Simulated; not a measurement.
# Charge state +1 of Nb_Be in BeH2 (Ibam), part 2 of 2

Wanted: the geometry of Nb_Be at charge +1 in BeH2 (Ibam), and the states that it brings. We take a cell of 72 host atoms with 1 Be taken out and 1 Nb put in.

Plane-wave PAW DFT, PBEsol; relaxation and single points of a defect supercell at fixed charge in a uniform background.

So far: Set-up; Geometry, PBEsol.

## 3. Levels and charges at this geometry

Level of this step: plane-wave PAW DFT, PBEsol; single point of a charged defect supercell on the structure relaxed with PBEsol.

The relaxed structure is kept and the sampling changed to a 2×2×2 shifted mesh. This run also reports how far each state near the gap is spread, and the spin density at the nuclei.

The sampling is now a 2×2×2 shifted mesh.

Input file qp1_M2.point/input.yaml:

```yaml
crystal:
  checkpoint: "../qp1_M2.relax.run"
  host: checkpoint
total_charge: 1
basis:
  ecutwfc: 420
  xc_grid: 2
hamiltonian:
  xc: pbesol
kpoints:
  mp_grid: { grid: [2, 2, 2], shift: [0.5, 0.5, 0.5] }
magnetization:
  spin_polarized: true
  initial_magnetization: 2
  spin_locking: { lock_magnetization: hard }
scf:
  occupations: { method: fermi_dirac, width: 0.01 }
  max_iter: 100
output:
  forces: true
  eigenvalues: true
  charged_corrections:
    epsilon: [3.63, 3.74, 3.59]
    static_epsilon: [4.37, 5.16, 5.26]
    defect_position: [0.125, 0.625, 0.875]
  eigenstates: { localisation: true }
  populations: true
  efg: {}
checkpoint:
  read: "../qp1_M2.relax.run"
  write: "../qp1_M2.point.run"
  compress: false
  write_wavefunctions: false
  write_every: 100000
```

Launch:

```bash
$ dft run input.yaml --threads 4 --pin off --max-ram 7536MiB --backend cpu --events-out ev --progress --plain --runs-dir out
```

Numbers of over 12 decimals in the logs are rounded to 6 here.

The log of the run:

```text
[...]
crystal.checkpoint: the structure is that of <dir>, a `relax` run, at its step 7: its result, under pbesol at a charge of 1 e; 72 atoms read, 1 with a starting moment; crystal.structure_sha256 for this input is
Nb: output.efg is read without spin–orbit coupling, which moves field gradients at and beside such atoms by some per cent and up to a factor of two; PAW files take it under magnetization.noncollinear and magnetization.spin_orbit
[...]
Crystal: 72 atoms, lattice volume = 527.207 Å³
Basis set: ecut = 420 eV, 10305 PW (Γ), exchange–correlation on 160×120×144 points (8 copies of the dense FFT grid, shifted against one another)
Bands: 126, of which v1, the nominal top of the filled ones, is band 53 counted from 1 (52 counted from 0)
Symmetry: 1 space group operations
[...]
k-points: 4 of 8 (time reversal used)
[...]
Stability of the state it starts from, as read at its close in the collinear treatment: not read negative (Ritz values of 1 − χ₀K, real part plus size of imaginary part, from 1.0 to 1.3, by its mixing steps under no symmetry); [...]
Starting moments: Σ|m| = 2 μB on 1 of 72 sites; this step starts from the density that it was given
[...]
iter 1 solved again at ethr=3.71e-6 eV; its pass at ethr=3.10e-3 eV (dr2=3.93e-3 eV) is discarded
[...]
SCF iter   6: F=-7327.022448 eV  HF=-7327.022448 eV  |F-HF|=4.83e-9  |Δ(HF+E_count)|=   1.18e-7  Δρ=5.06e-7 (↑5.06e-7 ↓4.65e-7)  dr2=5.08e-9  dr2_m=2.51e-10  M=2.000 μB ∫|m|=2.160 μB  ethr=9.01e-11  ⟨swp⟩=3.2  Hψ=1962  notcnv=0
SCF 1 converged in 6 iterations: F = -7327.022448 eV  dr2 = 5.08e-9
[...]
SCF converged after 6 iterations
[...]
Magnetization: 2.0000 μB (54.0000 up, 52.0000 down)
Absolute magnetization: 2.1609 μB (∫|ρ↑−ρ↓|, with the PAW one-centre terms)
[...]
Per-site moments (μB) at R_I (Å): [(0.000188313, 0.590299), (0.000640856, 0.590158), (0.000194992, 0.590236), [... 69 left out ...]
Free energy (F): -7327.022448 eV
[...]
Internal energy: -7327.022448 eV  (E = F + TS)
E sigma→0 (E₀):  -7327.022448 eV
Fermi energy:    2.221336 (↑ 2.616969, ↓ 1.059930) eV
[...]
--- Forces (eV/Å), atoms counted from 1 ---
  atom   1  Be    -0.00279992     0.01220741     0.00743518
  atom   2  Be    -0.00864272     0.00300925    -0.00267783
  [... 2 atoms left out ...]
  atom   5  Nb    -0.01257950     0.01519660    -0.00649970
  [... 15 atoms left out ...]
  atom  21  Be    -0.00835280    -0.01125749    -0.01509815
  [... 6 atoms left out ...]
  atom  28  H      0.00545164    -0.00146094    -0.01244984
  [... 4 atoms left out ...]
  atom  33  H     -0.01980335    -0.01222618     0.01649654
  [... 3 atoms left out ...]
  atom  37  H      0.01779457     0.01113106    -0.01392858
  [... 6 atoms left out ...]
  atom  44  H      0.02169995    -0.00958288     0.01019498
  [... 1 atom left out ...]
  atom  46  H     -0.00657080     0.00020432    -0.00946780
  [... 2 atoms left out ...]
  atom  49  H     -0.00981496    -0.01558127    -0.01683186
  [... 3 atoms left out ...]
  atom  53  H      0.01746284    -0.03209272     0.01217426
  [... 11 atoms left out ...]
  atom  65  H     -0.02086945     0.00364264     0.01700197
  [... 7 atoms left out ...]
  max |Σ_I F_I| component: 1.10e-5 eV/Å
--- PAW observables at the nuclei: V_zz in 10²¹ V/m², potentials from the cell's mean, atoms counted from 1 ---
  [... 8 lines on atoms farther from the defect left out ...]
  atom   5  Nb V_zz =    -3.701849   η = 0.2374   by run symmetry: allowed
            electrostatic potential = -6126.450325 V   contact ρ = 540034.441970 e/Å³   contact ρ_s (e/Å³): all electrons -1.652479, valence -0.954097
  [... 30 lines on atoms farther from the defect left out ...]
  atom  21  Be V_zz =    +0.384339   η = 0.1241   by run symmetry: allowed
[...]
atom  28  H  V_zz =    +0.879136   η = 0.8012   by run symmetry: allowed
[...]
atom  33  H  V_zz =    +0.882621   η = 0.7946   by run symmetry: allowed
[...]
atom  37  H  V_zz =    +0.911986   η = 0.7620   by run symmetry: allowed
[...]
atom  44  H  V_zz =    +0.739569   η = 0.9830   by run symmetry: allowed
[...]
atom  46  H  V_zz =    +0.739327   η = 0.9678   by run symmetry: allowed
[...]
atom  49  H  V_zz =    -0.721564   η = 0.8978   by run symmetry: allowed
[...]
atom  53  H  V_zz =    -0.718511   η = 0.8888   by run symmetry: allowed
[...]
atom  65  H  V_zz =    +0.913273   η = 0.7606   by run symmetry: allowed
[...]
F Makov-Payne    = n/a  (the rows are of the electrons' constant alone; dft place-levels tells what screens the charge)
[...]
--- Band table (eV; the first three rows and the last of 8) ---
[...]
[... further k-points left out ...]
--- Löwdin populations: 72 sites ---
  site symbol       q [e]    m [muB]
     0     Be      0.5788     0.0006
     1     Be      0.5773     0.0013
  [... 2 atoms left out ...]
     4     Nb     12.6972     1.8889
  [... 15 atoms left out ...]
    20     Be      0.5706    -0.0001
  [... 6 atoms left out ...]
    27      H      1.3044    -0.0261
  [... 4 atoms left out ...]
    32      H      1.3053    -0.0260
  [... 3 atoms left out ...]
    36      H      1.3159    -0.0249
  [... 6 atoms left out ...]
    43      H      1.4989     0.0050
  [... 1 atom left out ...]
    45      H      1.4986     0.0048
  [... 2 atoms left out ...]
    48      H      1.4884     0.0043
  [... 3 atoms left out ...]
    52      H      1.4885     0.0047
  [... 11 atoms left out ...]
    64      H      1.3152    -0.0250
  [... 7 atoms left out ...]
  spilling = 0.055154 (of n_electrons = 106.000000)
```

Wall time 47 s (4 threads of Arm Neoverse V1, shared host); peak memory 1.9 GiB.

Reading the cycles: dr2 is the Hartree energy of the density residual (eV), the measure of convergence; HF is the Harris–Foulkes estimate of the energy, which meets the free energy F at convergence.

Under PBEsol at a 2×2×2 shifted mesh the largest force component on this structure is 0.09 eV/Å.

States next to the filling edge at the first k-point, on the run's own zero (eigenstates.tsv). The participation number counts the atoms that a state is spread over, of 72; bands count from 0.

```
spin  band  energy (eV)  occupation  participation  largest share on  share
down    46       -1.005        1.00           35.2               H26   0.07
down    47       -0.945        1.00           43.6               H29   0.06
down    48       -0.874        1.00           48.7               H26   0.04
down    49       -0.739        1.00           50.5               H48   0.05
down    50       -0.692        1.00           37.5               H25   0.07
down    51       -0.498        1.00           51.1               H66   0.04
down    52        2.584        0.00            4.9               Nb5   0.44
down    53        3.156        0.00            4.0               Nb5   0.48
down    54        3.789        0.00           10.2               Nb5   0.29
down    55        4.065        0.00            8.6               Nb5   0.31
down    56        4.125        0.00            8.3               Nb5   0.32
  up    48       -0.906        1.00           47.1               H67   0.04
  up    49       -0.767        1.00           49.5               H48   0.05
  up    50       -0.731        1.00           36.0               H25   0.08
  up    51       -0.530        1.00           50.2               H34   0.04
  up    52        1.322        1.00            3.7               Nb5   0.51
  up    53        1.806        1.00            3.7               Nb5   0.50
  up    54        3.405        0.00            9.1               Nb5   0.31
  up    55        3.663        0.00            7.4               Nb5   0.34
  up    56        3.733        0.00            7.9               Nb5   0.33
  up    57        5.225        0.00           62.7               H44   0.03
  up    58        5.350        0.00           64.0               H64   0.03
```

Under PBEsol at the first k-point of a 2×2×2 shifted mesh, the highest filled state is spin up, spread over 4 of 72 atoms, and the lowest empty one, 0.78 eV above it, is spin down, spread over 5 of 72 atoms.

Löwdin populations of the atoms near the centre, and their excess over far atoms of the same element, which can also hold differences between inequivalent host sites (the log counts sites from 0):

```
atom  distance from the centre (Å)  electrons  excess
 Nb5                          0.01     12.697       -
 H65                          1.82      1.315  -0.261
 H37                          1.82      1.316  -0.260
 H33                          1.82      1.305  -0.271
 H28                          1.83      1.304  -0.272
 H49                          2.27      1.488  -0.088
 H53                          2.28      1.488  -0.088
 H44                          2.32      1.499  -0.077
```

The largest moments in the atoms' spheres: Nb5 0.59, H65 -0.01, H28 -0.01, H33 -0.01, H37 -0.01, H32 0.01 μB.

Isotropic hyperfine couplings from the contact spin densities (Fermi contact term with core polarisation, no dipolar part), the largest:

```csv
atom,isotope,distance from the centre (Å),contact spin density (e/Å³),A (MHz)
Nb5,93Nb,0.01,-1.65,-134.3
H33,1H,1.82,-0.0706,-23.4
H65,1H,1.82,-0.0703,-23.3
H28,1H,1.83,-0.0703,-23.3
H37,1H,1.82,-0.0700,-23.2
H32,1H,3.43,0.0341,11.3
H58,1H,3.42,0.0334,11.1
H62,1H,3.42,0.0328,10.9
H69,1H,3.43,0.0324,10.7
H35,1H,3.21,0.0116,3.9
```

## 4. What came out

```yaml
charge: +1
total_moment: 2.00 μB, locked in the input
energy_gained_in_the_first_finished_relaxation_of_this_state_as_set_up: 6.72 eV, from the randomly displaced start
largest_displacement_from_the_ideal_sites: 0.42 Å
neighbours_of_nb5: H 1.82, H 1.82, H 1.83, H 1.83, H 2.26, H 2.27 Å
move_of_nb5_off_its_site: 0.02 Å
highest_filled_state_at_the_first_k_point: spin up, spread over 4 of 72 atoms
lowest_empty_state_at_the_first_k_point: 0.78 eV above it, spin down, spread over 5 of 72 atoms
largest_contact_hyperfine_coupling: -134 MHz (93Nb, Nb5)
```

**Reading.** At charge +1 the cell relaxes by 6.72 eV from its start (a figure that depends in part on that start) in its first finished relaxation; after the last one (PBEsol) atoms stand up to 0.42 Å from the ideal sites; at the first k-point the highest filled state is spread over 4 of 72 atoms and the lowest empty one lies 0.78 eV above it. The energy fell by 6.719 eV from the randomly displaced start; against the sites as typed, H49 ends farthest off, by 0.42 Å, once the mean shift is taken out. What this leaves open: the images are only 8.0 Å apart; PBEsol makes the gap too small and tends to spread out bound carriers.

[Logs are printed without paths, hosts, clocks, repeated set-up lines and the standing remarks that a program may print on its own settings, such as how far it seeks lower states.]

[Hosts, paths, dates, database ids (printed as entryN), source tags and the programs' standing remarks are cut or masked in the printed files.]

[A defect's name tells the site on which it was built; relaxed atoms can leave that site.]

[For some hosts the program warned that the k-mesh of the response run may be too coarse for force constants and the static dielectric constant; such warnings are not shown here.]
